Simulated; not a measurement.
## Pd (fcc) as a reference phase

Wanted: Pd (fcc) at rest, in the settings of the defect cells.

Main program and level: unnamed code; plane-wave PAW DFT, LDA; relaxation of a reference phase for chemical potentials; PAW set soft_1.

### 1. Set-up

It takes space group Fm-3m (No. 225, cubic). The conventional cell has a = 3.890 Å, b = 3.890 Å, c = 3.890 Å, α = 90.00°, β = 90.00°, γ = 90.00°. Pd has 12 Pd at 2.75 Å nearest.

### 2. Reference phase

Cell and atoms are relaxed together, until forces and stress fall under their thresholds.

File lda/input.yaml:

```yaml
crystal:
  lattice:
    - [0.0, 1.9449, 1.9449]
    - [1.9449, 0.0, 1.9449]
    - [1.9449, 1.9449, 0.0]
  atoms:
    - { symbol: Pd, position: [0.0, 0.0, 0.0] }
basis:
  ecutwfc: 420
  xc_grid: 2
hamiltonian:
  xc: lda
  pseudopotentials: { kind: paw, paw: { folder: soft_1 }, xc_functional: pbe }
kpoints:
  mp_grid: { grid: [17, 17, 17] }
scf:
  occupations: { method: fermi_dirac, width: 0.05 }
  max_iter: 150
output:
  forces: true
  stress: true
relax:
  f_tol: 0.01
  max_steps: 60
  cell: {}
checkpoint:
  write: "../lda.run"
  compress: false
  write_wavefunctions: false
  write_every: 100000
```

On the command line:

```bash
$ dft run input.yaml --threads 2 --pin off --max-ram 7536MiB --backend cpu --events-out ev --progress --plain --runs-dir out
```

Numbers of over 12 decimals in the logs are rounded to 6 here.

Output:

```text
[... repeated set-up lines and file paths are left out, and long positions are rounded to six places ...]
Engine: dft, aarch64-unknown-linux-gnu
Pseudopotentials: kind: paw
Pseudopotential: Pd, paw, valence charge 18, recommended cutoff 420 eV (normal), soft_1/Pd.paw
Functional definition: SPW92
  exchange = slater_x
  correlation = pw_c
Crystal: 1 atoms, lattice volume = 14.714 Å³
Basis set: ecut = 420 eV, 283 PW (Γ), exchange–correlation on 40×40×40 points (8 copies of the dense FFT grid, shifted against one another)
Bands: 13, of which v1, the nominal top of the filled ones, is band 9 counted from 1 (8 counted from 0)
Symmetry: 48 space group operations
Space group: Fm-3m (ITA 225), of the structure as read, at distance tolerance 2.5e-5 Å
k-points: 165 of 4913
Non-local potential: Pd, projectors of the file, l = 0: 2, l = 1: 2, l = 2: 2, l = 3: 1
PAW form: soft (Blöchl's): semilocal exchange-correlation on the pseudo side does not see the compensation charge
PAW frozen core: Pd, regenerated for the run's functional, and the local potential with it (the file was generated under x = pbe(κ = 0.804, μ = 0.219515), c = pbe(β = 0.066725))
PAW one-centre angular grid: Pd, 590 points (default); XC on 64 Gauss nodes
Initial density: superposition of atomic densities (chi_scale 0.1, normalization cell)
Initial wavefunctions: pseudopotential atomic-orbital guess
Functional: x = slater, c = lda
SCF iter   1: F=—  HF=-6845.892621 eV  |F-HF|=—  |Δ(HF+E_count)|=         —  Δρ=1.74e-1  dr2=4.47e0  ethr=3.10e-3  ⟨swp⟩=5.0  Hψ=10897  notcnv=0
preconditioner: auto → none  [metal: Δε(μ)=0.018 eV  Ē_g=13.569 eV  σ=0.050 eV  W_gap=0.09  n_scr=8 (ndim 8)  ℏωp=30.6 eV  f_vac=0.000  D(μ)=2.17/eV (n_scr^D=26)  sad-step TF]
SCF iter   2: F=—  HF=-6844.754049 eV  |F-HF|=—  |Δ(HF+E_count)|=    1.14e0  Δρ=5.92e-2  dr2=4.46e-1  ethr=3.10e-3  ⟨swp⟩=2.6  Hψ=5418  notcnv=0
SCF iter   3: F=—  HF=-6844.617756 eV  |F-HF|=—  |Δ(HF+E_count)|=   1.36e-1  Δρ=1.25e-2  dr2=1.08e-2  ethr=2.48e-3  ⟨swp⟩=2.3  Hψ=3564  notcnv=0
SCF iter   4: F=—  HF=-6844.620817 eV  |F-HF|=—  |Δ(HF+E_count)|=   3.06e-3  Δρ=2.06e-3  dr2=4.87e-4  ethr=5.99e-5  ⟨swp⟩=2.5  Hψ=4672  notcnv=0
SCF iter   5: F=—  HF=-6844.620904 eV  |F-HF|=—  |Δ(HF+E_count)|=   8.64e-5  Δρ=6.83e-5  dr2=4.66e-7  ethr=2.71e-6  ⟨swp⟩=2.9  Hψ=3666  notcnv=0
SCF iter   6: F=—  HF=-6844.620900 eV  |F-HF|=—  |Δ(HF+E_count)|=   3.60e-6  Δρ=7.91e-6  dr2=8.52e-9  ethr=5.56e-10  ⟨swp⟩=4.0  Hψ=6399  notcnv=0
SCF iter   7: F=-6844.620900 eV  HF=-6844.620900 eV  |F-HF|=9.09e-13  |Δ(HF+E_count)|=   1.52e-9  Δρ=1.40e-7  dr2=1.92e-12  ethr=4.73e-11  ⟨swp⟩=2.0  Hψ=6550  notcnv=0
SCF 1 converged in 7 iterations: F = -6844.620900 eV  dr2 = 1.92e-12
  greatest PAW one-centre occupation: 0.999 electrons in one spin orbital (limit 2), on the Pd atom at site 0 (counted from 0), in its partial waves of l = 0
relax step   1: F+E_penalty+E_count = -6844.62090028 eV  Δ(F+E_penalty+E_count) = +0.000e0 eV  max|allowed force component| = 0.000e0 eV/Å  Δτ_max = 0.0000 Å  P = -8.066 GPa  Ω = 14.714 Å³  (7 SCF iters, dr2 threshold 1.00e-7 eV, accepted)
[... the SCF cycles and remarks between the steps are left out from here to the last step ...]
relax step   2: F+E_penalty+E_count = -6844.62505939 eV  Δ(F+E_penalty+E_count) = -4.159e-3 eV  max|allowed force component| = 0.000e0 eV/Å  Δτ_max = 0.0000 Å  P = +8.051 GPa  Ω = 13.692 Å³  energy of the carried Pulay correction = +1.588e-4 eV  (6 SCF iters, dr2 threshold 1.00e-7 eV, accepted)
relax step   3: F+E_penalty+E_count = -6844.63586882 eV  Δ(F+E_penalty+E_count) = -1.081e-2 eV  max|allowed force component| = 0.000e0 eV/Å  Δτ_max = 0.0000 Å  P = -0.641 GPa  Ω = 14.184 Å³  energy of the carried Pulay correction = +8.092e-5 eV  (6 SCF iters, dr2 threshold 1.00e-7 eV, accepted)
relax step   4: F+E_penalty+E_count = -6844.63595494 eV  Δ(F+E_penalty+E_count) = -8.612e-5 eV  max|allowed force component| = 0.000e0 eV/Å  Δτ_max = 0.0000 Å  P = -0.044 GPa  Ω = 14.146 Å³  energy of the carried Pulay correction = +8.676e-5 eV  (4 SCF iters, dr2 threshold 1.00e-7 eV, accepted)
Initial wavefunctions: pseudopotential atomic-orbital guess (no wavefunctions were taken with the density)
iter 1 solved again at ethr=2.09e-8 eV; its pass at ethr=3.10e-3 eV (dr2=3.77e-6 eV) is discarded
SCF iter   1: F=—  HF=-6844.635847 eV  |F-HF|=—  |Δ(HF+E_count)|=         —  Δρ=5.37e-5  dr2=8.33e-8  ethr=2.09e-8  ⟨swp⟩=3.1  Hψ=17012  notcnv=0
SCF iter   2: F=—  HF=-6844.635847 eV  |F-HF|=—  |Δ(HF+E_count)|=   2.89e-7  Δρ=2.36e-5  dr2=1.77e-8  ethr=4.63e-10  ⟨swp⟩=2.1  Hψ=3652  notcnv=0
SCF iter   3: F=—  HF=-6844.635847 eV  |F-HF|=—  |Δ(HF+E_count)|=   6.02e-9  Δρ=1.02e-5  dr2=1.01e-8  ethr=9.86e-11  ⟨swp⟩=2.1  Hψ=2832  notcnv=0
SCF iter   4: F=—  HF=-6844.635847 eV  |F-HF|=—  |Δ(HF+E_count)|=   2.52e-9  Δρ=1.14e-6  dr2=3.12e-11  ethr=5.62e-11  ⟨swp⟩=2.3  Hψ=3101  notcnv=0
SCF iter   5: F=-6844.635847 eV  HF=-6844.635847 eV  |F-HF|=9.09e-13  |Δ(HF+E_count)|=  4.73e-11  Δρ=4.56e-8  dr2=1.82e-13  ethr=1.00e-12  ⟨swp⟩=4.9  Hψ=7770  notcnv=0
SCF 5 converged in 5 iterations: F = -6844.635847 eV  dr2 = 1.82e-13
relax step   5: F+E_penalty+E_count = -6844.63584659 eV  Δ(F+E_penalty+E_count) = +1.083e-4 eV  max|allowed force component| = 0.000e0 eV/Å  Δτ_max = 0.0000 Å  P = -0.031 GPa  Ω = 14.146 Å³  stress off target by 3.08e-2 GPa  SCF on the basis re-selected at this cell (its energy is not comparable with the rows above)  (5 SCF iters)
basis re-selected at this cell: Δ(F+E_penalty+E_count) = +1.083e-4 eV, ΔP = +0.014 GPa vs the last step (what re-selecting the basis moved, of the pressure what is left beyond the Pulay correction that the steps carried, after the strain that the cell walked [...]
SCF converged after 5 iterations
Free energy (F): -6844.635847 eV
Harris-Foulkes:  -6844.635847 eV  (|F-HF|=9.09e-13)
Internal energy: -6844.615315 eV  (E = F + TS)
E sigma→0 (E₀):  -6844.625581 eV
Entropy (-TS):   -0.020532 eV (-20.532 meV/atom)
Fermi energy:    20.389747 eV
--- Per-component energies (eV) ---
  E_band       = -128.189682
  E_kinetic    = 449.046028
  E_local      = -1777.647702  (includes V_loc(G=0)·N_el)
  E_nonlocal   = 376.022637
  E_hartree    = 714.155667
  E_xc         = -138.348764
  E_vxc        = -175.722011  (∫ρ·V_xc dr)
  E_paw        = -3682.678587  (= ΣΔE_a)
  E_vpaw       = -428.200175  (= ΣTr[D̂ρ^β])
  E_aug_tail   = 0.000187  (compensation charges beyond the density's cutoff)
  E_ewald      = -2785.845515
  E_core_change = 0.680734  (= ΣΔE_core)
  E_smearing   = -0.020532  (= −TS)
  E_closure    = -0.000000  (closes the sum)
  Σ components = -6844.635847   (vs F -6844.635847, Δ=0.00e0)
--- Forces (eV/Å), atoms counted from 1 ---
  atom   1  Pd    -0.00000000    -0.00000000    -0.00000000
  max |Σ_I F_I| component: 4.52e-32 eV/Å
--- Stress (GPa, compression-positive) ---
       -0.030791      -0.000000      -0.000000
       -0.000000      -0.030791      -0.000000
       -0.000000      -0.000000      -0.030791
  P = ⅓ Tr σ = -0.0308 GPa (-0.308 kbar)
--- Relaxed structure (4 steps of the walk, 4 accepted, 1 SCFs on fresh bases) ---
  F+E_penalty+E_count = -6844.63584659 eV   max|allowed force component| = 0.000e0 eV/Å   (the final SCF, on the basis selected at the relaxed cell)
  cell:  # Å, volume = 14.1465 Å³
    - [0, 1.919579, 1.919579]
    - [1.919579, 0, 1.919579]
    - [1.919579, 1.919579, 0]
  atoms:
    - { symbol: Pd, position: [0.0, 0.0, 0.0] }
```

Wall time 7.8 s (2 threads of Arm Neoverse V2, shared host); peak memory 0.28 GiB; 7.2 s of CPU time.

The steps of the relaxation:

```tsv
step	energy less that of the first step (eV)	largest force component (eV/Å)	pressure (GPa)	volume (Å³)
1	0.0000	0.0000	-8.07	14.71
2	-0.0042	0.0000	8.05	13.69
3	-0.0150	0.0000	-0.64	14.18
4	-0.0151	0.0000	-0.04	14.15
5*	-0.0149	0.0000	-0.03	14.15
```

Relaxation steps marked * repeat the geometry before them on a plane-wave basis chosen anew for their cell, so energy and pressure can jump there.

```tsv
conventional cell, symmetrised	before	after	change
a (Å)	3.890	3.839	-1.3 %
b (Å)	3.890	3.839	-1.3 %
c (Å)	3.890	3.839	-1.3 %
volume (Å³/atom)	14.71	14.15	-3.9 %
```

The relaxed structure:

```cif
data_structure
_symmetry_space_group_name_H-M 'P 1'
_symmetry_Int_Tables_number 1
_cell_length_a 2.7147
_cell_length_b 2.7147
_cell_length_c 2.7147
_cell_angle_alpha 60.000
_cell_angle_beta 60.000
_cell_angle_gamma 60.000
_cell_volume 14.15
loop_
_atom_site_label
_atom_site_type_symbol
_atom_site_fract_x
_atom_site_fract_y
_atom_site_fract_z
_atom_site_occupancy
Pd1 Pd 0.00000 0.00000 0.00000 1
```

Numbers from this step:

```yaml
energy_per_atom_on_the_program_s_zero: -6844.6256 eV
```

The relaxation ends with a pressure of -0.03 GPa.

### 3. Results

| Item | Value |
| --- | --- |
| volume per atom, start and end | 14.71 and 14.15 Å³ |
| cell vectors at the end, lengths | 2.715, 2.715, 2.715 Å |

**Reading.** The cell shrank by 3.9 % in volume. The energy per atom is on the program's own zero and has a meaning only in differences between runs alike.

[Logs are printed without paths, hosts, clocks, repeated set-up lines and the standing remarks that a program may print on its own settings, such as how far it seeks lower states.]

[Elemental Th, Pa, Ac and Ra were run at their measured lattice, without relaxation.]

[Hosts, paths, dates, database ids (printed as entryN), source tags and the programs' standing remarks are cut or masked in the printed files.]
